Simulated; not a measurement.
# Ta_Zr (−1) in a 96-atom cell of ZrO2 (P2_1/c), part 2 of 2

Wanted: the geometry of Ta_Zr at charge −1 in ZrO2 (P2_1/c), and the states that it brings. We take a cell of 96 host atoms with 1 Zr taken out and 1 Ta put in.

Plane-wave PAW DFT, r2SCAN; relaxation and single points of a defect supercell at fixed charge in a uniform background.

So far: Set-up; Relaxation, r2SCAN.

## Step 3: Single point

Level of this step: plane-wave PAW DFT, r2SCAN; single point of a charged defect supercell on the structure relaxed with r2SCAN; PAW set soft_1.

The relaxed structure is kept and the sampling changed to a 2×2×2 shifted mesh. This run also reports how far each state near the gap is spread, and the spin density at the nuclei.

The sampling is now a 2×2×2 shifted mesh.

File qm1_M2.point/input.yaml:

```yaml
crystal:
  checkpoint: "../qm1_M2.relax.run"
  host: checkpoint
total_charge: -1
basis:
  ecutwfc: 500
  xc_grid: 2
hamiltonian:
  xc: r2scan
  pseudopotentials: { kind: paw, paw: { folder: soft_1 } }
kpoints:
  mp_grid: { grid: [2, 2, 2], shift: [0.5, 0.5, 0.5] }
magnetization:
  spin_polarized: true
  initial_magnetization: 2
  spin_locking: { lock_magnetization: hard }
scf:
  occupations: { method: fermi_dirac, width: 0.01 }
  max_iter: 80
output:
  forces: true
  eigenvalues: true
  charged_corrections:
    epsilon: [[5.41, 0.0, 0.17], [0.0, 5.46, 0.0], [0.17, 0.0, 5.06]]
    static_epsilon: [[24.57, 0.0, 1.56], [0.0, 22.75, 0.0], [1.56, 0.0, 17.9]]
    defect_position: [0.638072, 0.521056, 0.60488]
  eigenstates: { localisation: true }
  populations: true
  efg: {}
checkpoint:
  read: "../qm1_M2.relax.run"
  write: "../qm1_M2.point.run"
  compress: false
  write_wavefunctions: false
  write_every: 100000
```

On the command line:

```sh
dft run input.yaml --threads 4 --pin off --max-ram 15073MiB --backend cpu --events-out ev --progress --plain --runs-dir out
```

Numbers of over 12 decimals in the logs are rounded to 6 here.

The log of the run:

```text
[...]
crystal.checkpoint: the structure is that of <dir>, a `relax` run, at its step 8: its result, under r2scan at a charge of -1 e; 96 atoms read, 0 with a starting moment; crystal.structure_sha256 for this input is
Zr, Ta: output.efg is read without spin–orbit coupling, which moves field gradients at and beside such atoms by some per cent and up to a factor of two; PAW files take it under magnetization.noncollinear and magnetization.spin_orbit
[...]
Crystal: 96 atoms, lattice volume = 1132.759 Å³
Basis set: ecut = 500 eV, 28759 PW (Γ), exchange–correlation on 160×160×160 points (8 copies of the dense FFT grid, shifted against one another)
Bands: 482, of which v1, the nominal top of the filled ones, is band 385 counted from 1 (384 counted from 0)
Symmetry: 1 space group operations
[...]
k-points: 4 of 8 (time reversal used)
[...]
Stability of the state it starts from, as read at its close in the collinear treatment: not read, because the mixer in use, unlike msr1, does not test its closes by its own steps (another_mixer); its run was given moments
Starting moments: Σ|m| = 2 μB on 96 of 96 sites; this step starts from the density that it was given
[...]
SCF iter  10: F=-176557.008651 eV  HF=-176557.008651 eV  |F-HF|=6.11e-10  |Δ(HF+E_count)|=   5.41e-9  Δρ=6.57e-7 (↑6.47e-7 ↓6.57e-7)  dr2=1.80e-8  dr2_τ=2.33e-10  dr2_m=1.32e-10  M=2.000 μB ∫|m|=2.120 μB  ethr=4.78e-12  ⟨swp⟩=3.0  Hψ=8536  notcnv=0
SCF 1 converged in 10 iterations: F = -176557.008651 eV  dr2 = 1.80e-8
[...]
this state was not tested for a lower state beside it, because the mixer in use, unlike msr1, does not test its closes by its own steps (another_mixer; see scf.mixing.algorithm and scf.lower_state_search)
SCF converged after 10 iterations
Magnetization: 2.0000 μB (386.0000 up, 384.0000 down)
Absolute magnetization: 2.1323 μB (∫|ρ↑−ρ↓|, with the PAW one-centre terms)
[...]
Per-site moments (μB) at R_I (Å): [(0.00797597, 0.846802), (0.00159079, 0.844263), (0.00307769, 0.848201), [... 93 left out ...]
Free energy (F): -176557.008651 eV
[...]
Internal energy: -176557.008651 eV  (E = F + TS)
E sigma→0 (E₀):  -176557.008651 eV
Entropy (-TS):   -0.000000 eV (-0.000 meV/atom)
Fermi energy:    14.161572 (↑ 14.180864, ↓ 12.119002) eV
[...]
--- Forces (eV/Å), atoms counted from 1 ---
  atom   1  Zr    -0.00085777     0.00129214     0.00238271
  atom   2  Zr    -0.00474976     0.00046962     0.00900570
  [... 21 atoms left out ...]
  atom  24  O      0.00154239     0.00369540     0.00410669
  [... 33 atoms left out ...]
  atom  58  O     -0.01738556    -0.01860877     0.02000018
  [... 9 atoms left out ...]
  atom  68  O      0.01702074    -0.01320452    -0.00564453
  [... 8 atoms left out ...]
  atom  77  O     -0.00652067     0.00053878    -0.00430983
  [... 9 atoms left out ...]
  atom  87  Zr     0.00129345    -0.01465298    -0.00841927
  atom  88  Ta     0.03057409     0.00374388    -0.02257085
  [... 1 atom left out ...]
  atom  90  O     -0.03258534     0.02026484     0.01237293
  atom  91  O      0.02255991     0.03253433    -0.00990326
  [... 1 atom left out ...]
  atom  93  O      0.01044533    -0.00722701     0.00732972
  [... 3 atoms left out ...]
  max |Σ_I F_I| component: 1.61e-3 eV/Å
--- PAW observables at the nuclei: V_zz in 10²¹ V/m², potentials from the cell's mean, atoms counted from 1 ---
  atom   1  Zr V_zz =    +5.409404   η = 0.2205   by run symmetry: allowed
            electrostatic potential = -5924.616542 V   contact ρ = 508398.116594 e/Å³   contact ρ_s (e/Å³): all electrons -0.011639, valence +0.005356
  [... 44 lines on atoms farther from the defect left out ...]
  atom  24  O  V_zz =    +1.820321   η = 0.7059   by run symmetry: allowed
[...]
atom  58  O  V_zz =    +2.162642   η = 0.4960   by run symmetry: allowed
[...]
atom  68  O  V_zz =    +1.631247   η = 0.4772   by run symmetry: allowed
[...]
atom  77  O  V_zz =    -1.494057   η = 0.7937   by run symmetry: allowed
[...]
atom  87  Zr V_zz =    +4.630962   η = 0.4165   by run symmetry: allowed
[...]
atom  88  Ta V_zz =    -9.980369   η = 0.9106   by run symmetry: allowed
[...]
atom  90  O  V_zz =    +2.555276   η = 0.1487   by run symmetry: allowed
[...]
atom  91  O  V_zz =    +1.740174   η = 0.2496   by run symmetry: allowed
[...]
atom  93  O  V_zz =    +0.827497   η = 0.8554   by run symmetry: allowed
[...]
F Makov-Payne    = n/a  (the rows are of the electrons' constant alone; dft place-levels tells what screens the charge)
[...]
--- Band table (eV; the first three rows and the last of 8) ---
[...]
[... further k-points left out ...]
--- Löwdin populations: 96 sites ---
  site symbol       q [e]    m [muB]
     0     Zr     10.4589     0.0224
     1     Zr     10.4591     0.0040
  [... 21 atoms left out ...]
    23      O      6.7017    -0.0030
  [... 33 atoms left out ...]
    57      O      6.7411     0.0031
  [... 9 atoms left out ...]
    67      O      6.7385     0.0131
  [... 8 atoms left out ...]
    76      O      6.6944    -0.0066
  [... 9 atoms left out ...]
    86     Zr     10.4845     0.0719
    87     Ta     11.6053     1.1689
  [... 1 atom left out ...]
    89      O      6.6874    -0.0003
    90      O      6.7395     0.0087
  [... 1 atom left out ...]
    92      O      6.7397     0.0134
  [... 3 atoms left out ...]
  spilling = 0.004194 (of n_electrons = 770.000000)
```

Run time: 11 min. Hardware: 4 threads of Arm Neoverse V2, shared host; peak memory 12 GiB; 44 min of CPU time.

The column dr2 measures how far the density is from self-consistency, as an energy; F and HF (Harris–Foulkes) agree once it is small.

Under r2SCAN at a 2×2×2 shifted mesh the largest force component on this structure is 0.03 eV/Å.

From eigenstates.tsv, first k-point; energies on the run's zero. The participation number counts the atoms that a state is spread over, of 96; bands count from 0.

```csv
spin,band,energy (eV),occupation,participation,largest share on,share
down,378,9.585,1.00,48.7,O18,0.04
down,379,9.614,1.00,45.6,O18,0.04
down,380,9.688,1.00,66.2,O18,0.02
down,381,9.727,1.00,44.2,O54,0.03
down,382,9.908,1.00,35.2,O24,0.05
down,383,9.931,1.00,37.4,O18,0.04
down,384,14.315,0.00,62.1,Zr52,0.03
down,385,14.421,0.00,65.0,Zr61,0.03
down,386,14.499,0.00,63.5,Zr61,0.03
down,387,14.619,0.00,54.8,Zr3,0.04
down,388,14.654,0.00,44.1,Zr28,0.05
up,380,9.684,1.00,66.1,O66,0.02
up,381,9.723,1.00,44.1,O30,0.03
up,382,9.902,1.00,34.4,O24,0.05
up,383,9.927,1.00,36.3,O18,0.04
up,384,13.909,1.00,5.1,Ta88,0.43
up,385,14.018,1.00,6.1,Ta88,0.39
up,386,14.347,0.00,54.0,Zr2,0.04
up,387,14.444,0.00,54.4,Zr87,0.04
up,388,14.540,0.00,52.4,Zr37,0.04
up,389,14.609,0.00,46.8,Zr1,0.05
up,390,14.646,0.00,42.8,Zr2,0.06
```

Under r2SCAN at the first k-point of a 2×2×2 shifted mesh, the highest filled state is spin up, spread over 6 of 96 atoms, and the lowest empty one, 0.30 eV above it, is spin down, spread over 62 of 96 atoms.

Valence electrons by atom (Löwdin), nearest atoms first, with the excess over far atoms of the same element, which can also hold differences between inequivalent host sites (the log counts sites from 0):

```csv
atom,distance from the centre (Å),electrons,excess
Ta88,0.04,11.605,-
O24,2.02,6.702,-0.032
O90,2.06,6.687,-0.046
O77,2.10,6.694,-0.039
O68,2.16,6.738,0.005
O91,2.21,6.739,0.006
O58,2.23,6.741,0.007
O93,2.26,6.740,0.006
```

The largest moments in the atoms' spheres: Ta88 0.53, Zr62 0.03, Zr38 0.03, Zr86 0.03, Zr87 0.03, Zr75 0.02 μB.

Contact couplings A = (2/3) μ0 ge μB gN μN ρs / (2S h), for each element's most abundant magnetic isotope:

```csv
atom,isotope,distance from the centre (Å),contact spin density (e/Å³),A (MHz)
Ta88,181Ta,0.04,-6.83,-274.2
Zr38,91Zr,3.92,-0.199,6.1
Zr75,91Zr,3.43,-0.190,5.9
Zr62,91Zr,3.41,-0.123,3.8
Zr86,91Zr,3.44,-0.0948,2.9
Zr61,91Zr,3.55,-0.0841,2.6
Zr14,91Zr,3.91,-0.0675,2.1
Zr49,91Zr,3.49,0.0663,-2.1
O93,17O,2.26,0.0391,-1.8
Zr87,91Zr,3.40,-0.0488,1.5
```

From the caveats of place-levels on the r2SCAN run of this state at a 2×2×2 shifted mesh, each cut to its opening words:

- charge −1 (2 μB): it parts from the run at its places by a charge that spreads by about 1.8 Å along one vector (1.8 Å or more is wide), by its potential at epsilon [[5.41, 0, [...]
- charge −1 (2 μB): flagged: stability check not made

## Step 4: Summary of results

| Item | Value |
| --- | --- |
| charge | −1 |
| total moment | 2.00 μB, locked in the input |
| energy gained in the first finished relaxation of this state as set up | 1.97 eV, from the randomly displaced start |
| largest displacement from the ideal sites | 0.07 Å |
| neighbours of Ta88 | O 2.06, O 2.07, O 2.10, O 2.17, O 2.17, O 2.22, O 2.24 Å |
| move of Ta88 off its site | 0.05 Å |
| highest filled state at the first k-point | spin up, spread over 6 of 96 atoms |
| lowest empty state at the first k-point | 0.30 eV above it, spin down, spread over 62 of 96 atoms |

**Reading.** At charge −1 the cell relaxes by 1.97 eV from its start (a figure that depends in part on that start) in its first finished relaxation; after the last one (r2SCAN) atoms stand up to 0.07 Å from the ideal sites; at the first k-point the highest filled state is spread over 6 of 96 atoms and the lowest empty one lies 0.30 eV above it. place-levels (r2SCAN) holds charge −1 at 2 μB (lowest) and 0 μB (0.15 eV over the lowest), and puts (0/−1) at 4.21 eV above the valence top, with a gap of 4.16 eV. The energy fell by 1.965 eV from the randomly displaced start; against the sites as typed, O91 ends farthest off, by 0.07 Å, once the mean shift is taken out. Against a neutral run at the same places, place-levels reads the difference in charge as wide (1.82 Å where it is widest against the cell, wide from 1.81 Å); the carrier so read can be that of either run. Limits: r2SCAN makes the gap too small and tends to spread out bound carriers; spin–orbit coupling, which can matter with heavy atoms, is left out.

[Logs are printed without paths, hosts, clocks, repeated set-up lines and the standing remarks that a program may print on its own settings, such as how far it seeks lower states.]

[Hosts, paths, dates, database ids (printed as entryN), source tags and the programs' standing remarks are cut or masked in the printed files.]

[A defect's name tells the site on which it was built; relaxed atoms can leave that site.]

[For some hosts the program warned that the k-mesh of the response run may be too coarse for force constants and the static dielectric constant; such warnings are not shown here.]
